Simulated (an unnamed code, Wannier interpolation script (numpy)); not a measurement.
# Strain and the Hall conductivities of LaBi

How sensitive is the Hall response of LaBi to the lattice?

Program: the unnamed code. Level of theory: PBEsol, plane waves, spinors with spin–orbit coupling; Wannier interpolation. Results are calculated unless marked as measured.

The database entry behind the starting cell differs from later determinations by our own check (about 0.2 % short), so it need not match the best structure at ambient conditions.

## (1) Starting point

It takes space group Fm-3m (No. 225, cubic). Conventional cell: a = 6.565 Å, b = 6.565 Å, c = 6.565 Å, α = 90.00°, β = 90.00°, γ = 90.00°. Nearest to La lie 6 Bi at 3.28 Å. Nearest to Bi lie 6 La at 3.28 Å. Farther neighbours are not listed.

The cell is taken from the Crystallography Open Database. 

## (2) SCF on spinors, the unnamed code

Without spin–orbit coupling the spin Hall conductivity of a non-magnetic crystal vanishes, so the run uses two-component states. It also sets the energy scale for the windows of the Wannier step. A path through the zone is solved too, as a test for the model.

input.yaml

```yaml
crystal:
  lattice:
    - [0.0, 3.2825, 3.2825]
    - [3.2825, 0.0, 3.2825]
    - [3.2825, 3.2825, 0.0]
  atoms:
    - { symbol: La, position: [0.0, 0.0, 0.0] }
    - { symbol: Bi, position: [0.5, 0.5, 0.5] }
kpoints:
  mp_grid: { grid: [6, 6, 6] }
  band_path:
    path:
      - [0.0, 0.0, 0.0]
      - [0.5, 0.0, 0.5]
      - [0.625, 0.25, 0.625]
      - [0.375, 0.375, 0.75]
      - [0.0, 0.0, 0.0]
      - [0.5, 0.5, 0.5]
    npoints: 15
scf:
  occupations: { method: fermi_dirac, width: 0.05 }
  n_extra_bands: 34
  max_iter: 120
hamiltonian:
  xc: pbesol
magnetization:
  noncollinear: true
  spin_orbit: true
output:
  write_bands: true
  eigenvalues: true
checkpoint:
  write: ck
```

Launch:

```console
$ dft run input.yaml --threads 2 --pin off --max-ram 5120MiB --backend cpu --events-out ev --progress --plain --runs-dir out
```

Numbers of over 12 decimals in the logs are rounded to 6 here.

The program printed:

```text
scf.n_extra_bands = 34 over 26 filled bands (N_el = 26.0): the run solves 60 bands
Engine: dft, aarch64-unknown-linux-gnu
Pseudopotentials: kind: paw_fr
Pseudopotential: La, paw_fr, valence charge 11, recommended cutoff 420 eV (normal), La.paw#standard-fr
Pseudopotential: Bi, paw_fr, valence charge 15, recommended cutoff 420 eV (normal), Bi.paw#standard-fr
Functional definition: PBEsol
[...]
k-point 0: bands = [... 22 lower, 10.7894, 10.7894, 10.7894, 10.7894, 11.2919, 11.2919, 11.2919, 11.2919, ... 30 higher]
  k-point 1: bands = [... 22 lower, 9.6081, 9.6081, 10.0044, 10.0044, 11.3280, 11.3280, 11.5570, 11.5570, ... 30 higher]
  k-point 2: bands = [... 22 lower, 8.4991, 8.4991, 9.1342, 9.1342, 11.5295, 11.5295, 11.8542, 11.8542, ... 30 higher]
  k-point 15: bands = [... 22 lower, 8.8500, 8.8500, 9.1339, 9.1339, 11.1984, 11.1984, 11.8658, 11.8658, ... 30 higher]
[key lines of the parts left out:]
SCF converged after 8 iterations
Magnetization: |M| = 0.0000 μB,  M = (+0.0000, +0.0000, +0.0000) μB
Free energy (F): -18451.513173 eV
Fermi energy:    10.319836 eV
```

Wall time 25 s (2 threads of Arm Neoverse V2, shared host); peak memory 0.64 GiB; 49 s of CPU time.

This step gave:

- Fermi energy: 10.32 eV

The run, held to time reversal, converged; its Fermi energy lies at 10.32 eV on this program's zero.

## (3) Wannier functions

The dense sums are done on a tight-binding model made from this coarse mesh. The frozen window covers the Fermi energy, where the model has to be best; the outer window reaches high to give the trial orbitals states to project on.

Trial orbitals: La 6s, La 6p, La 5d, La 4f, Bi 6s and Bi 6p (40 spinor functions). The windows are counted from the Fermi energy of the run before: outer to 23.1 eV above it, frozen to 3.0 eV.

input.yaml, the sections that differ from step 2:

```yaml
kpoints:
  mp_grid: { grid: [6, 6, 6] }
checkpoint:
  read: ck
output:
  wannier:
    kmesh: [4, 4, 4]
    projections:
      - { species: La, l: s, shell: 6 }
      - { species: La, l: p, shell: 6 }
      - { species: La, l: d, shell: 5 }
      - { species: La, l: f, shell: 4 }
      - { species: Bi, l: s, shell: 6 }
      - { species: Bi, l: p, shell: 6 }
    seedname: w
    disentanglement: { window: [-0.4, 33.41], frozen_window: [-0.4, 13.32] }
# crystal, scf, hamiltonian, magnetization: as in step 2
```

The program printed:

```text
La: projections on atomic orbitals take those of the free atom [Kr 4d10] 4f0 5s2 5p6 5d1 6s2, of charge +0.00 (hamiltonian.pseudopotentials.projection_atoms); the dataset's partial waves leave at most 8.5e-6 of an orbital's norm unspanned inside its sphere
[...]
k-point 0: bands = [... 22 lower, 10.7894, 10.7894, 10.7894, 10.7894, 11.2919, 11.2919, 11.2919, 11.2919, ... 30 higher]
  k-point 1: bands = [... 22 lower, 9.6081, 9.6081, 10.0044, 10.0044, 11.3280, 11.3280, 11.5570, 11.5570, ... 30 higher]
  k-point 2: bands = [... 22 lower, 8.4991, 8.4991, 9.1342, 9.1342, 11.5295, 11.5295, 11.8542, 11.8542, ... 30 higher]
  k-point 15: bands = [... 22 lower, 8.8500, 8.8500, 9.1339, 9.1339, 11.1984, 11.1984, 11.8658, 11.8658, ... 30 higher]
[key lines of the parts left out:]
SCF converged after 2 iterations
Magnetization: |M| = 0.0000 μB,  M = (+0.0000, +0.0000, +0.0000) μB
Free energy (F): -18451.513173 eV
Fermi energy:    10.319830 eV
```

The job ended after 24 s (2 threads; peak memory 0.76 GiB).

The run warns that some states missed the solver's threshold; the test on the path below shows whether that reached the model.

The run wrote the overlaps, projections and energies for the next step.

## (4) Sums over the zone

The spin Berry curvature peaks sharply where spin–orbit coupling splits states near the Fermi energy, so the sum is repeated on finer meshes, and a temperature smooths the occupation step.

A script picks the subspace from the projections, lowers the spread by a short descent, and takes spin and orbital operators from the orthonormalised projections. Pairs of states closer than 0.02 eV are damped in the spin and orbital sums (the key broadening serves the optics alone). Meshes are rounded to multiples of the Wannier mesh, and the results are averaged over the point group, which imposes its zeros and equalities. The tops of the windows are set anew from the energies on the Wannier mesh. 

berry.in

```
seed = w
model = projections
fermi_energy = 10.31984
temperature = 300
threads = 2
electrons = 8
meshes = 16 16 16  36 36 36  56 56 56
reduce_mesh = true
outer_window = -0.4 32.83
frozen_window = -0.4 13.32
subspace_iterations = 15
spread_steps = 150
start = atomic
broadening = 0.05
bands_file = bands.tsv
path = 0 0 0  0.5 0 0.5  0.625 0.25 0.625  0.375 0.375 0.75  0 0 0  0.5 0.5 0.5
check_window = 1.5
```

Launch:

```console
$ python berry.py berry.in
```

The program printed:

```text
Wannier interpolation of Berry-phase quantities

 bands 92, functions 40, k-points 64 (4 4 4), neighbours 8
 states in the outer window: 62 to 72; frozen: 24 to 30
 subspace: Omega_I = 46.4029 A^2 after 15 iterations; least singular value of the projections 1.11e-01; spread descent 23 steps; share on the trial orbitals 0.9875
 total spread 78.4830 A^2
   n      centre (A)                     spread (A^2)
   1    0.0000    0.0000    0.0000     3.5462
   2    0.0000    0.0000    0.0000     3.5462
   3    0.0000    0.0000    0.0000     3.9780
   4    0.0000    0.0000    0.0000     3.9780
   5    0.0000    0.0000    0.0000     3.9780
   6    0.0000    0.0000    0.0000     3.9780
[...]
sums are averaged over 96 operations of the point group (48 with time reversal)
 Fermi level of the model for 8 electrons at 300 K: 10.3609 eV (+41 meV from the typed one)

 bands on the path within 1.5 eV of the Fermi level: miss against the run's own, r.m.s. 10.9 meV, largest 40 meV (1040 levels)
 model ready after 9 s

 anomalous Hall conductivity at the Fermi level (S/cm)
   mesh            T = 0: yz          zx          xy    |  T: yz          zx          xy       seconds   points summed
   16   16   16          0.0         0.0         0.0  |         0.0         0.0         0.0       7.0      4096
   36   36   36          0.0         0.0         0.0  |         0.0         0.0         0.0       4.0      2240
   56   56   56          0.0         0.0         0.0  |         0.0         0.0         0.0      11.3      6656
 mesh 16 16 16: spin Hall z:xy x:yz y:zx    -272.7    -272.7    -272.7; orbital     469.6     469.6     469.6; Nernst   0.000   0.000   0.000
 mesh 36 36 36: spin Hall z:xy x:yz y:zx    -273.0    -273.0    -273.0; orbital     457.8     457.8     457.8; Nernst   0.000   0.000   0.000
 mesh 56 56 56: spin Hall z:xy x:yz y:zx    -272.3    -272.3    -272.3; orbital     457.9     457.9     457.9; Nernst   0.000   0.000   0.000
 largest part removed by the averaging on the shifted mesh 16 16 16 (noise of model and mesh): ahc 0, shc 8, ohc 9

 at the Fermi level, T = 300 K: states below 8.000, density of states 0.586 /eV a cell
[...]
plasma energies xx yy zz (eV):    1.766    1.766    1.766
[...]
spin Hall conductivity ((hbar/e) S/cm); rows current, columns field
   x         0.0        0.0        0.0
             0.0        0.0     -272.3
             0.0      272.3        0.0
   y         0.0        0.0      272.3
             0.0        0.0        0.0
          -272.3        0.0        0.0
   z         0.0     -272.3        0.0
           272.3        0.0        0.0
             0.0        0.0        0.0
 orbital (atom-centred) Hall conductivity ((hbar/e) S/cm); rows current, columns field
   x         0.0        0.0        0.0
             0.0        0.0      457.9
             0.0     -457.9        0.0
   y         0.0        0.0     -457.9
             0.0        0.0        0.0
           457.9        0.0        0.0
   z         0.0      457.9        0.0
          -457.9        0.0        0.0
             0.0        0.0        0.0
[...]
done after 31 s
```

It took 31 s on 2 threads; peak memory 0.43 GiB; 55 s of CPU time.

Counting electrons on the dense mesh moves the Fermi energy by +41 meV from the typed one; the mesh and smearing of the self-consistent run and the miss of the model all enter. All sums of the script use the moved value.

The model follows the run's bands within 1.5 eV of the Fermi energy to 11 meV r.m.s. and 40 meV at worst, inside the 50 and 400 meV that were set as limits.

On the meshes from coarse to fine the spin Hall component z:xy at 300 K reads -273, -273 and -272 (hbar/e) S/cm. The last step changes it by under 1 %, so at the Fermi energy the sum has settled for this model.

T = 300 K, mesh [56, 56, 56]. Spin Hall conductivity, z:xy = x:yz = y:zx against shift of the Fermi energy, zero at the neutral filling:

```csv
shift of the Fermi energy (eV),"spin Hall conductivity, z:xy = x:yz = y:zx ((hbar/e) S/cm)"
-1.50,657
-1.40,701
-1.35,669
-1.25,575
-1.20,530
-1.10,430
-1.00,324
-0.95,275
-0.85,185
-0.75,96.3
-0.70,51.2
-0.60,-46.3
-0.55,-105
-0.45,-236
-0.35,-331
-0.30,-368
-0.20,-420
-0.10,-385
-0.05,-334
0.00,-272
0.05,-220
0.10,-187
0.20,-154
0.30,-143
0.35,-144
0.45,-151
0.55,-146
0.60,-144
0.70,-144
0.75,-146
0.85,-156
0.95,-187
1.00,-207
1.10,-254
1.20,-306
1.25,-347
1.35,-522
1.40,-608
1.50,-826
```

## (5) The state with spin–orbit coupling, the unnamed code

The cell is changed (axial strain -0.040, counted from the unstrained cell), and the chain is run anew.

The cell differs from the one that the last finished run ended in (a 4.642 → 4.599 Å, b 4.642 → 4.599 Å, c 4.642 → 4.738 Å, α 60.0 → 59.0°, β 60.0 → 59.0°, γ 60.0 → 62.0°).

input.yaml, the sections that differ from step 3:

```yaml
crystal:
  lattice:
    - [0.0, 3.35018753, 3.1512]
    - [3.35018753, 0.0, 3.1512]
    - [3.35018753, 3.35018753, 0.0]
  atoms:
    - { symbol: La, position: [0.0, 0.0, 0.0] }
    - { symbol: Bi, position: [0.5, 0.5, 0.5] }
kpoints:
  mp_grid: { grid: [6, 6, 6] }
  band_path:
    path:
      - [0.0, 0.0, 0.0]
      - [0.0, 0.5, 0.5]
      - [0.25, 0.75, 0.5]
      - [0.0, 0.5, 0.0]
      - [0.0, 0.0, 0.0]
      - [0.5, 0.5, 0.0]
    npoints: 15
output:
  write_bands: true
  eigenvalues: true
checkpoint:
  write: ck
# scf, hamiltonian, magnetization: as in step 3
```

Launch:

```console
$ dft run input.yaml --threads 2 --pin off --max-ram 5120MiB --backend cpu --events-out ev --progress --plain --runs-dir out
```

The program printed:

```text
[...]
Crystal: 2 atoms, lattice volume = 70.737 Å³
Basis set: ecut = 420 eV, 1387 PW (Γ)
Bands: 60, of which v1, the nominal top of the filled ones, is band 26 counted from 1 (25 counted from 0)
Symmetry: 16 space group operations + 16 with time reversal
[...]
k-points: 30 of 216
Projection manifold: j_resolved (fully-relativistic pseudo-atomic orbitals)
[...]
k-point 0: bands = [... 22 lower, 10.7408, 10.7408, 10.8509, 10.8509, 11.1817, 11.1817, 11.2590, 11.2590, ... 30 higher]
  k-point 1: bands = [... 22 lower, 9.5952, 9.5952, 10.0134, 10.0134, 11.3192, 11.3192, 11.5230, 11.5230, ... 30 higher]
  k-point 2: bands = [... 22 lower, 8.4878, 8.4878, 9.1234, 9.1234, 11.5391, 11.5391, 11.8628, 11.8628, ... 30 higher]
  k-point 29: bands = [... 22 lower, 9.3996, 9.3996, 9.8325, 9.8325, 10.2171, 10.2171, 11.9289, 11.9289, ... 30 higher]
[key lines of the parts left out:]
SCF converged after 8 iterations
Magnetization: |M| = 0.0000 μB,  M = (+0.0000, +0.0000, +0.0000) μB
Free energy (F): -18451.447329 eV
Fermi energy:    10.363561 eV
```

Run time: 28 s. Hardware: 2 threads; peak memory 0.65 GiB; 54 s of CPU time.

Read from the output:

* Fermi energy: 10.36 eV

The run, held to time reversal, converged; its Fermi energy lies at 10.36 eV on this program's zero.

## (6) The Wannier set

The Wannier step is made anew for this run.

Trial orbitals: La 6s, La 6p, La 5d, La 4f, Bi 6s and Bi 6p (40 spinor functions). The windows are counted from the Fermi energy of the run before: outer to 23.1 eV above it, frozen to 3.0 eV.

input.yaml, the sections that differ from step 5:

```yaml
kpoints:
  mp_grid: { grid: [6, 6, 6] }
checkpoint:
  read: ck
output:
  wannier:
    kmesh: [4, 4, 4]
    projections:
      - { species: La, l: s, shell: 6 }
      - { species: La, l: p, shell: 6 }
      - { species: La, l: d, shell: 5 }
      - { species: La, l: f, shell: 4 }
      - { species: Bi, l: s, shell: 6 }
      - { species: Bi, l: p, shell: 6 }
    seedname: w
    disentanglement:
      window: [-0.41, 33.45]
      frozen_window: [-0.41, 13.36]
      conv_tol: 1.0e-07
      mix: 1.0
    minimise: true
    conv_tol: 1.0e-05
    max_iter: 1500
    write_tb: true
# crystal, scf, hamiltonian, magnetization: as in step 5
```

The program printed:

```text
[...]
Crystal: 2 atoms, lattice volume = 70.737 Å³
Basis set: ecut = 420 eV, 1387 PW (Γ)
Bands: 60, of which v1, the nominal top of the filled ones, is band 26 counted from 1 (25 counted from 0)
Symmetry: 16 space group operations + 16 with time reversal
[...]
k-points: 30 of 216
Projection manifold: j_resolved (fully-relativistic pseudo-atomic orbitals)
[...]
WARN: <dir> 278 periodic images of 272 elements of H(R) lie 4.88e-4 to 1.95e-3 Å beyond their element's nearest image, near the 9.77e-4 Å window within which an element is shared among its images; whether they share it moves the interpolated H(k) by 1.3e-2 eV (Frobenius norm, root mean square over the Brillouin zone); at the model's own mesh points H(k) does not change
[key lines of the parts left out:]
SCF converged after 3 iterations
Magnetization: |M| = 0.0000 μB,  M = (+0.0000, +0.0000, +0.0000) μB
Free energy (F): -18451.447329 eV
Fermi energy:    10.363535 eV
```

It took 46 s on 2 threads; peak memory 0.8 GiB; 86 s of CPU time.

This step gave:

```
gauge-invariant spread                         : 46.18 Å²
total spread                                   : 56.89 Å²
line searches of the spread                    : 76
subspace iterations                            : 39
mean miss of frozen states between mesh points : 0.007268 eV
```

The run warns that some states missed the solver's threshold; the test on the path below shows whether that reached the model.

## (7) Sums over the zone

The script again builds its own model from the overlaps and sums it.

berry.in

```
seed = w
model = projections
fermi_energy = 10.36356
temperature = 300
threads = 2
electrons = 8
meshes = 16 16 16  32 32 32  48 48 48
reduce_mesh = true
outer_window = -0.41 32.95
frozen_window = -0.41 13.36
subspace_iterations = 15
spread_steps = 150
start = atomic
l_leaves_out = 2  # p shells of the metals
broadening = 0.1
bands_file = bands.tsv
path = 0 0 0  -0 0.5 0.5  0.25 0.75 0.5  -0 0.5 0  0 0 0  0.5 0.5 0
check_window = 1.5
```

Launch:

```console
$ python berry.py berry.in
```

The program printed:

```text
Wannier interpolation of Berry-phase quantities

 bands 92, functions 40, k-points 64 (4 4 4), neighbours 12
 states in the outer window: 62 to 72; frozen: 24 to 32
 subspace: Omega_I = 46.4346 A^2 after 15 iterations; least singular value of the projections 9.75e-02; spread descent 23 steps; share on the trial orbitals 0.9872
 total spread 78.5443 A^2
   n      centre (A)                     spread (A^2)
   1    0.0000    0.0000    0.0000     3.5756
   2    0.0000    0.0000    0.0000     3.5756
   3    0.0000    0.0000    0.0000     4.0271
   4    0.0000    0.0000    0.0000     4.0271
   5    0.0000    0.0000    0.0000     3.9492
   6    0.0000    0.0000    0.0000     3.9492
[...]
sums are averaged over 32 operations of the point group (16 with time reversal)
 Fermi level of the model for 8 electrons at 300 K: 10.3794 eV (+16 meV from the typed one)

 bands on the path within 1.5 eV of the Fermi level: miss against the run's own, r.m.s. 12.3 meV, largest 40 meV (996 levels)
 model ready after 12 s

 anomalous Hall conductivity at the Fermi level (S/cm)
   mesh            T = 0: yz          zx          xy    |  T: yz          zx          xy       seconds   points summed
   16   16   16          0.0         0.0         0.0  |         0.0         0.0         0.0       6.6      4096
   32   32   32          0.0         0.0         0.0  |         0.0         0.0         0.0       6.7      3776
   48   48   48          0.0         0.0         0.0  |         0.0         0.0         0.0      16.5     10432
 mesh 16 16 16: spin Hall z:xy x:yz y:zx    -132.6    -452.1    -437.4; orbital     403.2     884.2     705.2; Nernst   0.000   0.000   0.000
 mesh 32 32 32: spin Hall z:xy x:yz y:zx    -143.6    -437.9    -416.4; orbital     400.6     843.5     656.4; Nernst   0.000   0.000   0.000
 mesh 48 48 48: spin Hall z:xy x:yz y:zx    -139.2    -449.4    -432.1; orbital     401.3     868.8     686.9; Nernst   0.000   0.000   0.000
 largest part removed by the averaging on the shifted mesh 16 16 16 (noise of model and mesh): ahc 0, shc 6, ohc 40

 at the Fermi level, T = 300 K: states below 8.000, density of states 0.471 /eV a cell
[...]
plasma energies xx yy zz (eV):    1.782    1.782    1.731
[...]
spin Hall conductivity ((hbar/e) S/cm); rows current, columns field
   x         0.0        0.0        0.0
             0.0        0.0     -449.4
             0.0      432.1        0.0
   y         0.0        0.0      449.4
             0.0        0.0        0.0
          -432.1        0.0        0.0
   z         0.0     -139.2        0.0
           139.2        0.0        0.0
             0.0        0.0        0.0
 orbital (atom-centred) Hall conductivity ((hbar/e) S/cm); rows current, columns field
   x         0.0        0.0        0.0
             0.0        0.0      868.8
             0.0     -686.9        0.0
   y         0.0        0.0     -868.8
             0.0        0.0        0.0
           686.9        0.0        0.0
   z         0.0      401.3        0.0
          -401.3        0.0        0.0
             0.0        0.0        0.0
[...]
done after 42 s
```

The job ended after 42 s (2 threads; peak memory 0.53 GiB).

The model follows the run's bands within 1.5 eV of the Fermi energy to 12 meV r.m.s. and 40 meV at worst, inside the 50 and 400 meV that were set as limits.

On the meshes from coarse to fine the spin Hall component z:xy at 300 K reads -133, -144 and -139 (hbar/e) S/cm. The last step changes it by about 3 %.

(Part 1 of 2 ends here.)

[Logs and program files are shortened in this print: banners, set-up blocks, solver, clock and traceback lines can be left out without a mark of their own.]

[Logs are printed without paths, hosts, clocks, repeated set-up lines and the standing remarks that a program may print on its own settings, such as how far it seeks lower states.]

[Hosts, paths, dates, database ids (printed as entryN), source tags and the programs' standing remarks are cut or masked in the printed files.]

[Where a cell is said to come from a database of computed structures, the database is the Materials Project.]

[Lattice constants of own cells that a recipe calls measured were typed without a cited source.]
